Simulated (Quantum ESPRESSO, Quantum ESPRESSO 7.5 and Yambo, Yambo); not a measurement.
**Quasiparticle gap of SnS2 (P-3m1) in Yambo**

Wanted: ground state, empty states, screening and self-energy for SnS2 (P-3m1).

Calculated with Quantum ESPRESSO 7.5 and Yambo 5.3.0; PBE and many-body steps on it, plane waves.

**1. Set-up**

The structure is trigonal, space group P-3m1 (No. 164). The conventional cell has a = 3.646 Å, b = 3.646 Å, c = 5.893 Å, α = 90.00°, β = 90.00°, γ = 120.00°. Nearest to Sn lie 6 S at 2.58 Å. Nearest to S lie 3 Sn at 2.58 Å. Farther neighbours and most contacts between anions are not listed.

Geometry: measured lattice (from a paper); atoms relaxed with PBE; the structure entry is the Materials Project's. The runs that relaxed it are not among those shown.

**2. Ground state**

This step: Quantum ESPRESSO 7.5; DFT, PBE, plane waves, norm-conserving pseudopotentials.

The ground-state density comes first.

pw.in

```
&control
  calculation = 'scf'
  prefix = 'x'
  outdir = 'o'
  pseudo_dir = 'pseudo'
/
&system
  ibrav = 0
  nat = 3
  ntyp = 2
  ecutwfc = 84.0
  nbnd = 22
  force_symmorphic = .true.
/
&electrons
  conv_thr = 1e-10
  electron_maxstep = 80
  mixing_beta = 0.5
/
ATOMIC_SPECIES
  Sn 118.71 Sn.upf
  S 32.06 S.upf
CELL_PARAMETERS angstrom
  3.6455998776 0.0000000284 0.0000000000
  -1.8227999634 3.1571820918 0.0000000000
  0.0000000000 0.0000000000 5.8934000000
ATOMIC_POSITIONS crystal
  Sn 0.0000000000 0.0000000000 0.0000000000
  S 0.3333333333 0.6666666667 0.2527495579
  S 0.6666666667 0.3333333333 0.7472504421
K_POINTS automatic
  6 6 4 0 0 0
```

Run with:

```console
> OMP_NUM_THREADS=1 mpirun -n 4 pw.x -nk 4 -in pw.in > pw.out
```

Output:

```text
Program PWSCF v.7.5 starts

     This program is part of the open-source Quantum ESPRESSO suite
     for quantum simulation of materials; please cite
         "P. Giannozzi et al., J. Phys.:Condens. Matter 21 395502 (2009);
         "P. Giannozzi et al., J. Phys.:Condens. Matter 29 465901 (2017);
         "P. Giannozzi et al., J. Chem. Phys. 152 154105 (2020);
     in publications or presentations arising from this work. More details at
     Message from routine setup:
     using ibrav=0 with symmetry is DISCOURAGED, use correct ibrav instead

     G-vector sticks info

     bravais-lattice index     =            0
     lattice parameter (alat)  =       6.8892  a.u.
     unit-cell volume          =     457.7530 (a.u.)^3
     number of atoms/cell      =            3
     number of atomic types    =            2
     number of electrons       =        34.00
     number of Kohn-Sham states=           22
     kinetic-energy cutoff     =      84.0000  Ry
     charge density cutoff     =     336.0000  Ry
     scf convergence threshold =      1.0E-10
     mixing beta               =       0.5000
     number of iterations used =            8  plain     mixing
     Exchange-correlation= PBE
                           (   1   4   3   4   0   0   0)

     celldm(1)=   6.889185  celldm(2)=   0.000000  celldm(3)=   0.000000
     celldm(4)=   0.000000  celldm(5)=   0.000000  celldm(6)=   0.000000

     crystal axes: (cart. coord. in units of alat)
               a(1) = (   1.000000   0.000000   0.000000 )
               a(2) = (  -0.500000   0.866025   0.000000 )
               a(3) = (   0.000000   0.000000   1.616579 )

     reciprocal axes: (cart. coord. in units 2 pi/alat)
               b(1) = (  1.000000  0.577350 -0.000000 )
               b(2) = ( -0.000000  1.154701  0.000000 )
               b(3) = (  0.000000 -0.000000  0.618590 )
     Pseudo is Norm-conserving + core correction, Zval = 22.0
     Generated using ONCVPSP code by D. R. Hamann
     Using radial grid of 1628 points,  6 beta functions with:
     Pseudo is Norm-conserving + core correction, Zval =  6.0
     Generated using ONCVPSP code by D. R. Hamann
     Using radial grid of 1146 points,  6 beta functions with:
     Sn               22.00   118.71000     Sn( 1.00)
     S                 6.00    32.06000     S ( 1.00)

     12 Sym. Ops., with inversion, found

   Cartesian axes

     site n.     atom                  positions (alat units)
         1        Sn     tau(   1) = (   0.0000000   0.0000000   0.0000000  )
         2        S      tau(   2) = (  -0.0000000   0.5773503   0.4085896  )
         3        S      tau(   3) = (   0.5000000   0.2886751   1.2079893  )

     number of k points=    24
                       cart. coord. in units 2pi/alat
        k(    1) = (   0.0000000   0.0000000   0.0000000), wk =   0.0138889
        k(    2) = (   0.0000000   0.0000000   0.1546476), wk =   0.0277778
        k(    3) = (   0.0000000   0.0000000  -0.3092951), wk =   0.0138889
        k(    4) = (  -0.0000000   0.1924501   0.0000000), wk =   0.0833333
        k(    5) = (  -0.0000000   0.1924501   0.1546476), wk =   0.0833333
        k(    6) = (  -0.0000000   0.1924501  -0.3092951), wk =   0.0833333
        k(    7) = (  -0.0000000   0.3849002   0.0000000), wk =   0.0833333
        k(    8) = (  -0.0000000   0.3849002   0.1546476), wk =   0.0833333
        k(    9) = (  -0.0000000   0.3849002  -0.3092951), wk =   0.0833333
        k(   10) = (   0.0000000  -0.5773503   0.0000000), wk =   0.0416667
     [... 12 further rows ...]
        k(   23) = (  -0.0000000   0.3849002  -0.1546476), wk =   0.0833333
        k(   24) = (  -0.1666667   0.4811252  -0.1546476), wk =   0.1666667

     Dense  grid:    47651 G-vectors     FFT dimensions: (  45,  45,  72)

     Initial potential from superposition of free atoms

     starting charge      33.9984, renormalised to      34.0000
     Starting wfcs are   21 randomized atomic wfcs +    1 random wfcs

     per-process dynamical memory:    48.6 Mb

     Self-consistent Calculation

     iteration #  1     ecut=    84.00 Ry     beta= 0.50

     Threshold (ethr) on eigenvalues was too large:
     Diagonalizing with lowered threshold

     total energy              =    -487.33149941 Ry
     estimated scf accuracy    <       0.13115357 Ry

     iteration #  2     ecut=    84.00 Ry     beta= 0.50

     total energy              =    -487.35766052 Ry
     estimated scf accuracy    <       0.02973275 Ry

     iteration #  3     ecut=    84.00 Ry     beta= 0.50

     total energy              =    -487.36422155 Ry
     estimated scf accuracy    <       0.00337833 Ry

     iteration #  4     ecut=    84.00 Ry     beta= 0.50

     total energy              =    -487.36459083 Ry
     estimated scf accuracy    <       0.00036682 Ry

     iteration #  5     ecut=    84.00 Ry     beta= 0.50

     total energy              =    -487.36460783 Ry
     estimated scf accuracy    <       0.00001724 Ry

     iteration #  6     ecut=    84.00 Ry     beta= 0.50

     total energy              =    -487.36461204 Ry
     estimated scf accuracy    <       0.00000110 Ry

     iteration #  7     ecut=    84.00 Ry     beta= 0.50

     total energy              =    -487.36461233 Ry
     estimated scf accuracy    <       0.00000013 Ry

     iteration #  8     ecut=    84.00 Ry     beta= 0.50

     total energy              =    -487.36461235 Ry
     estimated scf accuracy    <       0.00000002 Ry

     iteration #  9     ecut=    84.00 Ry     beta= 0.50

     total energy              =    -487.36461236 Ry
     estimated scf accuracy    <          4.1E-09 Ry

     iteration # 10     ecut=    84.00 Ry     beta= 0.50

     End of self-consistent calculation

          k = 0.0000 0.0000 0.0000 (  5931 PWs)   bands (ev):

  -121.4968 -77.2761 -77.2761 -77.2676 -13.5095 -13.5095 -13.4680 -13.4415
   -13.4415  -6.3001  -4.2810   1.7480   6.8768   6.8768   7.1263   7.1263
     7.4434   9.3638  11.1720  12.9221  12.9221  16.3132

          k = 0.0000 0.0000 0.1546 (  5918 PWs)   bands (ev):

  -121.4968 -77.2761 -77.2761 -77.2676 -13.5091 -13.5091 -13.4682 -13.4414
   -13.4414  -6.2163  -4.4701   2.2160   6.4233   6.8202   6.8202   7.2083
     7.2083  10.0824  11.2099  12.7848  12.7848  16.2688

          k = 0.0000 0.0000-0.3093 (  5936 PWs)   bands (ev):

  -121.4968 -77.2761 -77.2761 -77.2676 -13.5095 -13.5095 -13.4677 -13.4416
   -13.4416  -6.1161  -4.6681   2.8389   5.4863   6.7814   6.7814   7.2731
     7.2731  10.5721  11.2348  12.6562  12.6562  16.0726

          k =-0.0000 0.1925 0.0000 (  5917 PWs)   bands (ev):

     [... further k-points ...]

     highest occupied, lowest unoccupied level (ev):     7.4434    8.8877

!    total energy              =    -487.36461236 Ry
     estimated scf accuracy    <          7.5E-11 Ry

     The total energy is the sum of the following terms:
     one-electron contribution =    -397.72608821 Ry
     hartree contribution      =     200.47249211 Ry
     xc contribution           =     -66.80196559 Ry
     ewald contribution        =    -223.30905066 Ry

     convergence has been achieved in  10 iterations

     XML data file, charge density, pseudopotentials, collected wavefunctions

=------------------------------------------------------------------------------=
   JOB DONE.
=------------------------------------------------------------------------------=
```

Elapsed: 17 s, on 4 MPI ranks of Arm Neoverse V1, shared host; peak memory 0.36 GiB.

Numbers from this step:

```
total energy               : -6630.9334 eV
gap                        : 1.444 eV
k of the valence top       : 0, 0, 0
k of the conduction bottom : 0, -0.5, 0.25
least direct gap           : 1.885 eV
```

The gap is indirect, with the least direct gap 0.44 eV higher.

**3. Bands along the symmetry lines**

Levels along a band path, at the cheap level, show where the edges lie and whether the meshes to come will hold them.

pw.in

```
&control
  calculation = 'bands'
  prefix = 'x'
  outdir = 'o'
  pseudo_dir = 'pseudo'
/
&system
  ibrav = 0
  nat = 3
  ntyp = 2
  ecutwfc = 84.0
  nbnd = 23
  force_symmorphic = .true.
/
&electrons
  conv_thr = 1e-9
  electron_maxstep = 80
  diago_full_acc = .true.
  diago_thr_init = 5e-6
/
ATOMIC_SPECIES
  Sn 118.71 Sn.upf
  S 32.06 S.upf
CELL_PARAMETERS angstrom
  3.6455998776 0.0000000284 0.0000000000
  -1.8227999634 3.1571820918 0.0000000000
  0.0000000000 0.0000000000 5.8934000000
ATOMIC_POSITIONS crystal
  Sn 0.0000000000 0.0000000000 0.0000000000
  S 0.3333333333 0.6666666667 0.2527495579
  S 0.6666666667 0.3333333333 0.7472504421
K_POINTS crystal
  75
  0.00000000 0.00000000 0.00000000 1
  0.06250000 -0.00000000 0.00000000 1
  0.12500000 -0.00000001 0.00000000 1
  0.18750000 -0.00000001 0.00000000 1
  0.25000001 -0.00000001 0.00000000 1
  0.31250001 -0.00000001 0.00000000 1
  0.37500001 -0.00000002 0.00000000 1
  0.43750001 -0.00000002 0.00000000 1
  0.50000001 -0.00000002 0.00000000 1
  0.47916668 0.04166665 0.00000000 1
  0.45833334 0.08333331 0.00000000 1
  0.43750001 0.12499998 0.00000000 1
  0.41666667 0.16666665 0.00000000 1
  0.39583334 0.20833331 0.00000000 1
  0.37500001 0.24999998 0.00000000 1
  0.35416667 0.29166664 0.00000000 1
  0.33333334 0.33333331 0.00000000 1
  0.29166667 0.29166665 0.00000000 1
  0.25000000 0.24999998 0.00000000 1
  0.20833334 0.20833332 0.00000000 1
  0.16666667 0.16666665 0.00000000 1
  0.12500000 0.12499999 0.00000000 1
  0.08333334 0.08333333 0.00000000 1
  0.04166667 0.04166666 0.00000000 1
  0.00000000 0.00000000 0.00000000 1
  0.00000000 0.00000000 0.06250000 1
  0.00000000 0.00000000 0.12500000 1
  0.00000000 0.00000000 0.18750000 1
  0.00000000 0.00000000 0.25000000 1
  0.00000000 0.00000000 0.31250000 1
  0.00000000 0.00000000 0.37500000 1
  0.00000000 0.00000000 0.43750000 1
  0.00000000 0.00000000 0.50000000 1
  0.06250000 -0.00000000 0.50000000 1
  0.12500000 -0.00000001 0.50000000 1
  0.18750000 -0.00000001 0.50000000 1
  0.25000001 -0.00000001 0.50000000 1
  0.31250001 -0.00000001 0.50000000 1
  0.37500001 -0.00000002 0.50000000 1
  0.43750001 -0.00000002 0.50000000 1
  0.50000001 -0.00000002 0.50000000 1
  0.47916668 0.04166665 0.50000000 1
  0.45833334 0.08333331 0.50000000 1
  0.43750001 0.12499998 0.50000000 1
  0.41666667 0.16666665 0.50000000 1
  0.39583334 0.20833331 0.50000000 1
  0.37500001 0.24999998 0.50000000 1
  0.35416667 0.29166664 0.50000000 1
  0.33333334 0.33333331 0.50000000 1
  0.29166667 0.29166665 0.50000000 1
  0.25000000 0.24999998 0.50000000 1
  0.20833334 0.20833332 0.50000000 1
  0.16666667 0.16666665 0.50000000 1
  0.12500000 0.12499999 0.50000000 1
  0.08333334 0.08333333 0.50000000 1
  0.04166667 0.04166666 0.50000000 1
  0.00000000 0.00000000 0.50000000 1
  0.50000001 -0.00000002 0.50000000 1
  0.50000001 -0.00000002 0.43750000 1
  0.50000001 -0.00000002 0.37500000 1
  0.50000001 -0.00000002 0.31250000 1
  0.50000001 -0.00000002 0.25000000 1
  0.50000001 -0.00000002 0.18750000 1
  0.50000001 -0.00000002 0.12500000 1
  0.50000001 -0.00000002 0.06250000 1
  0.50000001 -0.00000002 0.00000000 1
  0.33333334 0.33333331 0.50000000 1
  0.33333334 0.33333331 0.43750000 1
  0.33333334 0.33333331 0.37500000 1
  0.33333334 0.33333331 0.31250000 1
  0.33333334 0.33333331 0.25000000 1
  0.33333334 0.33333331 0.18750000 1
  0.33333334 0.33333331 0.12500000 1
  0.33333334 0.33333331 0.06250000 1
  0.33333334 0.33333331 0.00000000 1
```

Output:

```text
[banner, memory and clock lines left out]
Program PWSCF v.7.5 starts

     Atomic positions and unit cell read from directory:
     o/x.save/

     Message from routine setup:
     using ibrav=0 with symmetry is DISCOURAGED, use correct ibrav instead

     G-vector sticks info

     bravais-lattice index     =            0
     lattice parameter (alat)  =       6.8892  a.u.
     unit-cell volume          =     457.7530 (a.u.)^3
     number of atoms/cell      =            3
     number of atomic types    =            2
     number of electrons       =        34.00
     number of Kohn-Sham states=           23
     kinetic-energy cutoff     =      84.0000  Ry
     charge density cutoff     =     336.0000  Ry
     Exchange-correlation= PBE
                           (   1   4   3   4   0   0   0)

     celldm(1)=   6.889185  celldm(2)=   0.000000  celldm(3)=   0.000000
     celldm(4)=   0.000000  celldm(5)=   0.000000  celldm(6)=   0.000000

     crystal axes: (cart. coord. in units of alat)
               a(1) = (   1.000000   0.000000   0.000000 )
               a(2) = (  -0.500000   0.866025   0.000000 )
               a(3) = (   0.000000   0.000000   1.616579 )

     reciprocal axes: (cart. coord. in units 2 pi/alat)
               b(1) = (  1.000000  0.577350 -0.000000 )
               b(2) = ( -0.000000  1.154701  0.000000 )
               b(3) = (  0.000000 -0.000000  0.618590 )
     Pseudo is Norm-conserving + core correction, Zval = 22.0
     Generated using ONCVPSP code by D. R. Hamann
     Using radial grid of 1628 points,  6 beta functions with:
     Pseudo is Norm-conserving + core correction, Zval =  6.0
     Generated using ONCVPSP code by D. R. Hamann
     Using radial grid of 1146 points,  6 beta functions with:
     Sn               22.00   118.71000     Sn( 1.00)
     S                 6.00    32.06000     S ( 1.00)

     12 Sym. Ops., with inversion, found

   Cartesian axes

     site n.     atom                  positions (alat units)
         1        Sn     tau(   1) = (   0.0000000   0.0000000   0.0000000  )
         2        S      tau(   2) = (  -0.0000000   0.5773503   0.4085896  )
         3        S      tau(   3) = (   0.5000000   0.2886751   1.2079893  )

     number of k points=    75
                       cart. coord. in units 2pi/alat
        k(    1) = (   0.0000000   0.0000000   0.0000000), wk =   0.0266667
        k(    2) = (   0.0625000   0.0360844   0.0000000), wk =   0.0266667
        k(    3) = (   0.1250000   0.0721688   0.0000000), wk =   0.0266667
[...]
[... 63 further rows ...]
        k(   74) = (   0.3333333   0.5773502   0.0386619), wk =   0.0266667
        k(   75) = (   0.3333333   0.5773502   0.0000000), wk =   0.0266667

     Dense  grid:    47651 G-vectors     FFT dimensions: (  45,  45,  72)

     The potential is recalculated from file :
     o/x.save/charge-density

     Starting wfcs are   21 randomized atomic wfcs +    2 random wfcs

     Band Structure Calculation

     End of band structure calculation

          k = 0.0000 0.0000 0.0000 (  5931 PWs)   bands (ev):

  -121.4968 -77.2761 -77.2761 -77.2675 -13.5095 -13.5095 -13.4680 -13.4415
   -13.4415  -6.3001  -4.2810   1.7480   6.8768   6.8768   7.1263   7.1263
     7.4434   9.3638  11.1719  12.9221  12.9221  16.3131  16.9771

          k = 0.0625 0.0361 0.0000 (  5893 PWs)   bands (ev):

  -121.4967 -77.2761 -77.2761 -77.2675 -13.5113 -13.5067 -13.4661 -13.4428
[...]
7.4582   9.6523  11.4161  12.7780  13.0037  16.4005  16.5984

          k = 0.1250 0.0722 0.0000 (  5915 PWs)   bands (ev):

[...]
7.4461  10.1428  11.8515  12.6629  13.2104  15.8055  16.5616

[...]
k = 0.3333 0.5774 0.0387 (  5985 PWs)   bands (ev):

[...]
6.0614   9.4245  14.2279  14.2279  15.1249  15.4294  16.5087

          k = 0.3333 0.5774 0.0000 (  6000 PWs)   bands (ev):

  -121.4968 -77.2766 -77.2766 -77.2675 -13.5291 -13.5291 -13.4445 -13.4445
   -13.4175  -3.8474  -3.8474   0.3460   3.9509   3.9509   4.2829   6.0157
     6.0157   9.3883  14.3028  14.3028  15.1528  15.4075  16.4704

     XML data file, pseudopotentials, collected wavefunctions
```

Run time: 14 s. Hardware: 4 MPI ranks; peak memory 0.29 GiB; 54 s of CPU time.

Numbers from this step:

| Item | Value |
| --- | --- |
| gap | 1.368 eV |
| k of the valence top | 0.0833, 0.0833, 0 |
| k of the conduction bottom | 0.5, 0, 0.3125 |
| least direct gap | 1.885 eV |

The gap is 1.368 eV, −0.076 eV from the run before at this level.

Electronic bands along the path, in eV, zero at the top of the highest filled band:

```tsv
point	band 14	band 15	band 16	band 17	band 18	band 19	band 20	band 21
Γ	-0.60	-0.35	-0.35	-0.03	1.89	3.70	5.45	5.45
halfway	-2.17	-1.81	-0.21	-0.14	2.58	4.66	6.11	6.24
M	-2.78	-2.49	-1.09	-0.29	1.70	4.45	5.87	6.03
halfway	-3.12	-2.72	-1.19	-1.13	2.02	5.75	6.09	6.67
K	-3.52	-3.19	-1.46	-1.46	1.91	6.83	6.83	7.68
halfway	-3.24	-1.27	-1.16	-0.17	2.72	5.66	5.74	6.38
Γ	-0.60	-0.35	-0.35	-0.03	1.89	3.70	5.45	5.45
halfway	-0.65	-0.65	-0.27	-0.27	2.61	3.74	5.31	5.31
A	-0.69	-0.69	-0.20	-0.20	3.10	3.76	5.18	5.18
halfway	-1.65	-1.63	-1.33	-0.40	2.30	5.14	6.24	6.37
L	-2.31	-1.83	-0.76	-0.66	1.43	4.64	5.46	6.34
halfway	-3.39	-2.59	-0.58	-0.41	2.29	5.08	5.82	6.24
H	-4.06	-3.58	-0.37	-0.37	2.96	5.24	5.24	6.98
halfway	-2.58	-1.76	-0.87	-0.76	2.70	5.34	6.31	6.31
A	-0.69	-0.69	-0.20	-0.20	3.10	3.76	5.18	5.18
jump to L	-2.31	-1.83	-0.76	-0.66	1.43	4.64	5.46	6.34
halfway	-2.41	-2.38	-0.75	-0.47	1.41	4.56	6.18	6.41
M	-2.78	-2.49	-1.09	-0.29	1.70	4.45	5.87	6.03
jump to H	-4.06	-3.58	-0.37	-0.37	2.96	5.24	5.24	6.98
halfway	-3.83	-3.39	-0.90	-0.90	2.41	5.97	5.97	7.35
K	-3.52	-3.19	-1.46	-1.46	1.91	6.83	6.83	7.68
```

(Part 1 of 3 ends here.)

[Paths, hosts, dates, memory and timing lines, banners, echoed tables and standing remarks are left out of the program output.]

[Logs are printed without paths, hosts, clocks, repeated set-up lines and the standing remarks that a program may print on its own settings, such as how far it seeks lower states.]

[Runs of the session that timed out or met a known fault of the program may be left out.]

[Hosts, paths, dates, database ids (printed as entryN), source tags and the programs' standing remarks are cut or masked in the printed files.]
